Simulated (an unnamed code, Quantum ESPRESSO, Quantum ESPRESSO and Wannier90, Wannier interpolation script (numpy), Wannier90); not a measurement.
# Berry curvature and Hall response of CoO

Wanted: a Wannier model of CoO with spin–orbit coupling, checked against the run, and its Hall response.

Program: Quantum ESPRESSO and Wannier90. Level of theory: PBE, plane waves, spinors with spin–orbit coupling; Wannier interpolation. Results are calculated unless marked as measured.

### Step 1. Starting point

It takes space group Fm-3m (No. 225, cubic). Conventional cell: a = 4.263 Å, b = 4.263 Å, c = 4.263 Å, α = 90.00°, β = 90.00°, γ = 90.00°. Nearest to Co lie 6 O at 2.13 Å. Nearest to O lie 6 Co at 2.13 Å. Farther neighbours and most contacts between anions are not listed.

The cell is taken from the Crystallography Open Database. 

### Step 2. Self-consistent run

Without spin–orbit coupling the anomalous Hall conductivity of a collinear magnet vanishes, so the run uses two-component states. It also sets the energy scale for the windows of the Wannier step. With the coupling on, the direction of the moments lowers the symmetry and decides which components may be finite.

Starting order: parallel moments, majority spin along (0.00, 0.00, 1.00).

Contents of scf.in:

```
&control
  calculation = 'scf', prefix = 'w', outdir = './tmp', pseudo_dir = './pseudo'
/
&system
  ibrav = 0, nat = 2, ntyp = 2
  ecutwfc = 82
  occupations = 'smearing', smearing = 'fd', degauss = 0.003675
  nbnd = 31
  noncolin = .true., lspinorb = .true.
  starting_magnetization(1) = 0.265, angle1(1) = 0.0000, angle2(1) = 0.0000
/
&electrons
  conv_thr = 1e-09, mixing_beta = 0.4, mixing_mode = 'plain', electron_maxstep = 100
/
CELL_PARAMETERS angstrom
 0.00000000 2.13150000 2.13150000
 2.13150000 0.00000000 2.13150000
 2.13150000 2.13150000 0.00000000
ATOMIC_SPECIES
 Co 1.0 Co.upf
 O 1.0 O.upf
ATOMIC_POSITIONS crystal
 Co 0.00000000 0.00000000 0.00000000
 O 0.50000000 0.50000000 0.50000000
K_POINTS automatic
 8 8 8 0 0 0
```

Command:

```
$ OMP_NUM_THREADS=1 mpirun -n 2 pw.x -nk 2 -in scf.in > scf.out
```

The program printed:

```text
[excerpt: banner, timings and solver notes left out]
Program PWSCF v.7.5 starts
     bravais-lattice index     =            0
     lattice parameter (alat)  =       5.6964  a.u.
     unit-cell volume          =     130.7021 (a.u.)^3
     number of atoms/cell      =            2
     number of atomic types    =            2
     number of electrons       =        23.00
     number of Kohn-Sham states=           31
     kinetic-energy cutoff     =      82.0000  Ry
     charge density cutoff     =     328.0000  Ry
     scf convergence threshold =      1.0E-09
     mixing beta               =       0.4000
     number of iterations used =            8  plain     mixing
     Exchange-correlation= PBE
                           (   1   4   3   4   0   0   0)
     Noncollinear calculation with spin-orbit
     celldm(1)=   5.696383  celldm(2)=   0.000000  celldm(3)=   0.000000
     celldm(4)=   0.000000  celldm(5)=   0.000000  celldm(6)=   0.000000
     crystal axes: (cart. coord. in units of alat)
               a(1) = (   0.000000   0.707107   0.707107 )
               a(2) = (   0.707107   0.000000   0.707107 )
               a(3) = (   0.707107   0.707107   0.000000 )
     reciprocal axes: (cart. coord. in units 2 pi/alat)
               b(1) = ( -0.707107  0.707107  0.707107 )
               b(2) = (  0.707107 -0.707107  0.707107 )
               b(3) = (  0.707107  0.707107 -0.707107 )
     PseudoPot. # 1 for Co read from file:
     ./pseudo/Co.upf
     Pseudo is Norm-conserving + core correction, Zval = 17.0
     Generated using ONCVPSP code by D. R. Hamann
     PseudoPot. # 2 for O  read from file:
     ./pseudo/O.upf
     Pseudo is Norm-conserving + core correction, Zval =  6.0
     Generated using ONCVPSP code by D. R. Hamann
     atomic species   valence    mass     pseudopotential
     Co               17.00     1.00000     Co( 1.00)
     O                 6.00     1.00000     O ( 1.00)
     16 Sym. Ops., with inversion, found
   Cartesian axes
     site n.     atom                  positions (alat units)
         1        Co     tau(   1) = (   0.0000000   0.0000000   0.0000000  )
         2        O      tau(   2) = (   0.7071068   0.7071068   0.7071068  )
     number of k points=    59  Fermi-Dirac smearing, width (Ry)=  0.0037
                       cart. coord. in units 2pi/alat
        k(    1) = (   0.0000000   0.0000000   0.0000000), wk =   0.0019531
        k(    2) = (   0.0883883   0.0883883  -0.0883883), wk =   0.0156250
[... cut ...]
          k = 0.5303 0.0000-0.3536 (  1639 PWs)   bands (ev):
   -82.6318 -79.9973 -46.8303 -46.3228 -45.3960 -43.5339 -43.0120 -42.6046
    -4.7765  -4.1598   7.1308   7.8208   8.0442   8.2042   8.6748   9.5001
    11.3618  11.6027  12.0521  12.1211  13.2342  13.7668  13.8753  14.2798
    15.1456  16.1852  22.1589  22.8285  23.1011  23.7379  24.0928
          k = 0.1768-0.0000-0.7071 (  1642 PWs)   bands (ev):
   -82.6314 -79.9969 -46.8258 -46.3367 -45.3898 -43.5300 -43.0298 -42.5974
    -4.7876  -4.1550   7.4361   7.9075   8.6451   8.7769   9.4852   9.6336
    11.0308  11.3868  11.8745  11.9539  12.1449  12.7761  14.1855  14.2962
    14.9451  15.3885  20.8355  21.5928  23.8248  24.3086  24.8706
          k =-0.0000-0.7071 0.1768 (  1642 PWs)   bands (ev):
   -82.6315 -79.9969 -46.8324 -46.3229 -45.3985 -43.5362 -43.0119 -42.6075
    -4.7877  -4.1549   7.4391   7.9095   8.6409   8.7725   9.4860   9.6299
    11.0199  11.3770  11.9160  11.9495  12.1384  12.7806  14.2022  14.2690
    14.9550  15.3849  20.8342  21.5928  23.8271  24.3093  24.8651
          k = 0.0000-0.7071 0.3536 (  1628 PWs)   bands (ev):
   -82.6314 -79.9969 -46.8323 -46.3224 -45.3985 -43.5361 -43.0112 -42.6076
    -4.7329  -4.1034   7.9228   7.9299   7.9926   8.5061   8.5196   9.1046
    11.4015  11.6814  11.7483  11.9522  12.6221  13.7344  13.7995  14.2695
    15.0160  15.7187  22.1472  22.9921  24.0201  24.0493  24.5548
     the Fermi energy is    14.1377 ev
!    total energy              =    -339.02279089 Ry
     estimated scf accuracy    <          1.4E-10 Ry
     smearing contrib. (-TS)   =      -0.00243681 Ry
     internal energy E=F+TS    =    -339.02035408 Ry
     The total energy is F=E-TS. E is the sum of the following terms:
     one-electron contribution =    -153.31813247 Ry
     hartree contribution      =      91.31367475 Ry
     xc contribution           =     -64.45303464 Ry
     ewald contribution        =    -212.56286172 Ry
     total magnetization       =     0.00    -0.00     2.97 Bohr mag/cell
     absolute magnetization    =     2.99 Bohr mag/cell
     convergence has been achieved in  13 iterations
     XML data file, charge density, pseudopotentials, collected wavefunctions
     Called by init_run:
     Called by electrons:
     Called by c_bands:
     Called by *egterg:
     Called by h_psi:
                                        0.00s GPU  (    1481 calls)
     General routines
     Parallel routines
=------------------------------------------------------------------------------=
   JOB DONE.
=------------------------------------------------------------------------------=
=------------------------------------------------------------------------------=
   JOB DONE.
=------------------------------------------------------------------------------=
```

Wall time 60 s (2 MPI ranks of Arm Neoverse V2, shared host); 2 min of CPU time.

This step gave:

```
Fermi energy           : 14.14 eV
magnetization          : 0, 0, 2.97 μB
absolute magnetization : 2.99 μB
```

Spin moment in the sphere by atom:

| atom | x (μB) | y (μB) | z (μB) | size |
| --- | --- | --- | --- | --- |
| Co1 | 0.00 | 0.00 | 2.52 | 2.52 |
| O2 | 0.00 | 0.00 | 0.34 | 0.34 |

The run ends ferromagnetic, in the typed pattern.

### Step 3. States along a path

A path that lies mostly off the mesh serves as the test of the interpolation.

Contents of bands.in:

```
&control
  calculation = 'bands', prefix = 'w', outdir = './tmp', pseudo_dir = './pseudo', verbosity = 'low'
/
&system
  ibrav = 0, nat = 2, ntyp = 2
  ecutwfc = 82
  occupations = 'smearing', smearing = 'fd', degauss = 0.003675
  nbnd = 31
  noncolin = .true., lspinorb = .true.
  starting_magnetization(1) = 0.265, angle1(1) = 0.0000, angle2(1) = 0.0000
/
&electrons
  conv_thr = 1e-09, mixing_beta = 0.4, mixing_mode = 'plain', electron_maxstep = 100, diago_full_acc = .true.
/
CELL_PARAMETERS angstrom
 0.00000000 2.13150000 2.13150000
 2.13150000 0.00000000 2.13150000
 2.13150000 2.13150000 0.00000000
ATOMIC_SPECIES
 Co 1.0 Co.upf
 O 1.0 O.upf
ATOMIC_POSITIONS crystal
 Co 0.00000000 0.00000000 0.00000000
 O 0.50000000 0.50000000 0.50000000
K_POINTS crystal_b
6
 0.00000000 0.00000000 0.00000000 10
 0.50000000 0.00000000 0.50000000 10
 0.62500000 0.25000000 0.62500000 10
 0.37500000 0.37500000 0.75000000 10
 0.00000000 0.00000000 0.00000000 10
 0.50000000 0.50000000 0.50000000 10
```

Command:

```
$ OMP_NUM_THREADS=1 mpirun -n 2 pw.x -nk 2 -in bands.in > bands.out
```

The program printed:

```text
[excerpt: banner, timings and solver notes left out]
[banner, memory and clock lines left out]
     bravais-lattice index     =            0
     lattice parameter (alat)  =       5.6964  a.u.
     unit-cell volume          =     130.7021 (a.u.)^3
     number of atoms/cell      =            2
     number of atomic types    =            2
     number of electrons       =        23.00
     number of Kohn-Sham states=           31
     kinetic-energy cutoff     =      82.0000  Ry
     charge density cutoff     =     328.0000  Ry
     Exchange-correlation= PBE
[...]
11.6092  11.6243  12.1715  13.9410  13.9891  14.0616  14.0840  14.2849
    16.7460  16.7610  19.1076  19.3821  23.4237  24.1900  27.5563
          k = 0.3536 0.3536 0.3536 (  1676 PWs)   bands (ev):
   -82.6326 -79.9982 -46.8257 -46.3238 -45.3900 -43.5290 -43.0137 -42.5976
    -4.8425  -4.2558   5.9508   6.5203   8.0151   8.0261   9.4964   9.5016
    11.6281  11.6433  12.2033  13.9710  14.0160  14.1036  14.1227  14.3298
    16.7982  16.8132  19.1366  19.3825  23.3604  24.1492  27.4578
     XML data file, pseudopotentials, collected wavefunctions
                                        0.00s GPU  (    1006 calls)
                                        0.00s GPU  (    1006 calls)
```

The job ended after 25 s (2 MPI ranks; 50 s of CPU time).

### Step 4. Non-self-consistent run

This interface needs every point of a uniform mesh, without symmetry, and many empty states for the outer window.

Contents of nscf.in:

```
&control
  calculation = 'nscf', prefix = 'w', outdir = './tmp', pseudo_dir = './pseudo', verbosity = 'low'
/
&system
  ibrav = 0, nat = 2, ntyp = 2
  ecutwfc = 82
  occupations = 'smearing', smearing = 'fd', degauss = 0.003675
  nbnd = 40
  noncolin = .true., lspinorb = .true.
  starting_magnetization(1) = 0.265, angle1(1) = 0.0000, angle2(1) = 0.0000
  nosym = .true., noinv = .true.
/
&electrons
  conv_thr = 1e-09, mixing_beta = 0.4, mixing_mode = 'plain', electron_maxstep = 100, diago_full_acc = .true.
/
CELL_PARAMETERS angstrom
 0.00000000 2.13150000 2.13150000
 2.13150000 0.00000000 2.13150000
 2.13150000 2.13150000 0.00000000
ATOMIC_SPECIES
 Co 1.0 Co.upf
 O 1.0 O.upf
ATOMIC_POSITIONS crystal
 Co 0.00000000 0.00000000 0.00000000
 O 0.50000000 0.50000000 0.50000000
K_POINTS crystal
216
 0.0000000000 0.0000000000 0.0000000000 0.00462963
 0.0000000000 0.0000000000 0.1666666667 0.00462963
 0.0000000000 0.0000000000 0.3333333333 0.00462963
 ... (the rest of the uniform mesh)
```

Command:

```
$ OMP_NUM_THREADS=1 mpirun -n 2 pw.x -nk 2 -in nscf.in > nscf.out
```

The program printed:

```text
[excerpt: banner, timings and solver notes left out]
[banner, memory and clock lines left out]
     bravais-lattice index     =            0
     lattice parameter (alat)  =       5.6964  a.u.
     unit-cell volume          =     130.7021 (a.u.)^3
     number of atoms/cell      =            2
     number of atomic types    =            2
     number of electrons       =        23.00
     number of Kohn-Sham states=           40
     kinetic-energy cutoff     =      82.0000  Ry
     charge density cutoff     =     328.0000  Ry
[...]
new r_m :   0.2917 (alat units)  1.6615 (a.u.) for type    2
     The potential is recalculated from file :
     ./tmp/w.save/charge-density
     Starting wfcs are   28 randomized atomic wfcs +   12 random wfcs
     Band Structure Calculation
     End of band structure calculation
     Number of k-points >= 100: set verbosity='high' to print the bands.
     the Fermi energy is    14.1371 ev
     (compare with:    14.1377 eV, computed in scf)
     XML data file, pseudopotentials, collected wavefunctions
                                        0.00s GPU  (    3224 calls)
                                        0.00s GPU  (    3224 calls)
```

The job ended after 2.2 min (2 MPI ranks; 4.4 min of CPU time).

### Step 5. The interface to Wannier90

Overlaps between neighbouring points give spreads and the position operator; the spin matrices serve the spin current.

Contents of pw2wan.in:

```
&inputpp
  outdir = './tmp', prefix = 'w', seedname = 'w'
  write_mmn = .true., write_amn = .true., write_spn = .true., spn_formatted = .true.
/
```

Command:

```
$ OMP_NUM_THREADS=1 mpirun -n 2 pw2wannier90.x -in pw2wan.in > pw2wannier90.out
```

The program printed:

```text
[excerpt: banner, timings and solver notes left out]
[banner, memory and clock lines left out]
     Reading nscf_save data
     ./tmp/w.save/
     IMPORTANT: XC functional enforced from input :
     Exchange-correlation= PBE
                           (   1   4   3   4   0   0   0)
     Any further DFT definition will be discarded
     Please, verify this is what you really want
     Reading collected, re-writing distributed wavefunctions
      Spin CASE ( non-collinear )
  Wannier mode is: standalone
  -----------------
  *** Reading nnkp
  -----------------
[...]
0.000000    0.000000    0.000000  2  1  1    1.000000
[... cut ...]
  *** Compute  A projections
  Number of local k points =      216
  AMN calculated
  ---------------
  *** Compute  M
  ---------------
  Number of local k points =      216
  MMN calculated
  ------------------
  *** Compute  Spin
  ------------------
  Number of local k points =      216
  SPIN calculated
  *** Orbital terms are not computed
  *** SHC terms are not computed
  ----------------
  *** Write bands
  ----------------
  *** Plot info is not printed
  *** Parity info is not printed
  ------------
  *** Stop pp
  ------------
     Internal routines:
     Internal routines:
```

It took 45 s on 2 MPI ranks; 90 s of CPU time.

### Step 6. Subspace and localisation

Wannier90 first disentangles the subspace, then fixes the gauge.

Contents of w.win:

```
num_wann = 20
num_bands = 32
exclude_bands = 1-8
dis_win_max = 35.36
dis_froz_max = 15.47
dis_num_iter = 200
dis_conv_tol = 1e-7
dis_mix_ratio = 0.8
num_iter = 200
conv_tol = 1e-6
conv_window = 4
num_print_cycles = 50
guiding_centres = true
spinors = true
spn_formatted = true
write_u_matrices = true
begin projections
f=0.000000,0.000000,0.000000:s;d
f=0.500000,0.500000,0.500000:s;p
end projections
begin unit_cell_cart
ang
 0.00000000 2.13150000 2.13150000
 2.13150000 0.00000000 2.13150000
 2.13150000 2.13150000 0.00000000
end unit_cell_cart
begin atoms_frac
Co 0.00000000 0.00000000 0.00000000
O 0.50000000 0.50000000 0.50000000
end atoms_frac
mp_grid = 6 6 6
begin kpoints
 0.0000000000 0.0000000000 0.0000000000
 0.0000000000 0.0000000000 0.1666666667
 0.0000000000 0.0000000000 0.3333333333
 ... (the rest of the uniform mesh)
end kpoints
```

Command:

```
$ OMP_NUM_THREADS=1 mpirun -n 2 wannier90.x w > wannier90.out
```

The program printed:

```text
[excerpt: banners, tables of k-points and intermediate centres left out]
                                    SYSTEM
                                    ------
                              Lattice Vectors (Ang)
                    a_1     0.000000   2.131500   2.131500
                    a_2     2.131500   0.000000   2.131500
                    a_3     2.131500   2.131500   0.000000
                   Unit Cell Volume:      19.36805  (Ang^3)
                        Reciprocal-Space Vectors (Ang^-1)
                    b_1    -1.473888   1.473888   1.473888
                    b_2     1.473888  -1.473888   1.473888
                    b_3     1.473888   1.473888  -1.473888
 *----------------------------------------------------------------------------*
 |   Site       Fractional Coordinate          Cartesian Coordinate (Ang)     |
 +----------------------------------------------------------------------------+
 | co   1   0.00000   0.00000   0.00000   |    0.00000   0.00000   0.00000    |
 | o    1   0.50000   0.50000   0.50000   |    2.13150   2.13150   2.13150    |
 *----------------------------------------------------------------------------*
                                ------------
                                K-POINT GRID
                                ------------
             Grid size =  6 x  6 x  6      Total points =  216
 *---------------------------------- MAIN ------------------------------------*
 |  Number of Wannier Functions               :                20             |
 |  Number of Objective Wannier Functions     :                20             |
 |  Number of input Bloch states              :                32             |
[... cut ...]
             <<< Disentanglement convergence criteria satisfied >>>
        Final Omega_I    11.65446541 (Ang^2)
 +----------------------------------------------------------------------------+
 Writing checkpoint file w.chk... done
 *------------------------------- WANNIERISE ---------------------------------*
[... further iterations ...]
 +--------------------------------------------------------------------+<-- CONV
 Initial State
      0     0.147E+02     0.0000000000       14.6591033071       1.07  <-- CONV
      1    -0.763E+00     0.3146902325       13.8957303267       1.11  <-- CONV
             <<<     Delta < 1.000E-06  over  4 iterations     >>>
             <<< Wannierisation convergence criteria satisfied >>>
 Final State
  WF centre and spread    1  ( -0.000000,  0.000000, -0.000000 )     1.69557710
  WF centre and spread    2  (  0.000000,  0.000000,  0.000000 )     1.74866087
  WF centre and spread    3  ( -0.000000,  0.000000, -0.000000 )     0.41072380
  WF centre and spread    4  ( -0.000000,  0.000000,  0.000000 )     0.44511720
  WF centre and spread    5  (  0.000000, -0.000000, -0.000000 )     0.47268038
  WF centre and spread    6  (  0.000000,  0.000000, -0.000000 )     0.53897897
  WF centre and spread    7  (  0.000000, -0.000000, -0.000000 )     0.47268038
  WF centre and spread    8  (  0.000000,  0.000000, -0.000000 )     0.53897897
  WF centre and spread    9  (  0.000000,  0.000000,  0.000000 )     0.41082196
  WF centre and spread   10  (  0.000000,  0.000000,  0.000000 )     0.44517473
  WF centre and spread   11  (  0.000000, -0.000000,  0.000000 )     0.47312205
  WF centre and spread   12  (  0.000000,  0.000000,  0.000000 )     0.53898221
  WF centre and spread   13  (  2.131500,  2.131500,  2.131500 )     0.47181590
  WF centre and spread   14  (  2.131500,  2.131500,  2.131500 )     0.47960543
  WF centre and spread   15  (  2.131500,  2.131500,  2.131500 )     0.74837542
  WF centre and spread   16  (  2.131500,  2.131500,  2.131500 )     0.74837820
  WF centre and spread   17  (  2.131500,  2.131500,  2.131500 )     0.74824925
  WF centre and spread   18  (  2.131500,  2.131500,  2.131500 )     0.74820843
  WF centre and spread   19  (  2.131500,  2.131500,  2.131500 )     0.74824925
  WF centre and spread   20  (  2.131500,  2.131500,  2.131500 )     0.74820843
  Sum of centres and spreads ( 17.052000, 17.052000, 17.052000 )    13.63258890
         Spreads (Ang^2)       Omega I      =    11.654465407
        ================       Omega D      =     0.000001999
                               Omega OD     =     1.978121449
    Final Spread (Ang^2)       Omega Total  =    13.632588855
 Writing checkpoint file w.chk... done
 *---------------------------------------------------------------------------*
 |                               PLOTTING                                    |
 *---------------------------------------------------------------------------*
 *===========================================================================*
 *===========================================================================*
 All done: wannier90 exiting
```

This step gave:

```
gauge-invariant spread : 11.65 Å²
diagonal spread        : 2.00e-6 Å²
off-diagonal spread    : 1.978 Å²
total spread           : 13.63 Å²
```

[end of part 1 of 4]

[Logs and program files are shortened in this print: banners, set-up blocks, solver, clock and traceback lines can be left out without a mark of their own.]

[Logs are printed without paths, hosts, clocks, repeated set-up lines and the standing remarks that a program may print on its own settings, such as how far it seeks lower states.]

[Hosts, paths, dates, database ids (printed as entryN), source tags and the programs' standing remarks are cut or masked in the printed files.]

[Where a cell is said to come from a database of computed structures, the database is the Materials Project.]

[Lattice constants of own cells that a recipe calls measured were typed without a cited source.]
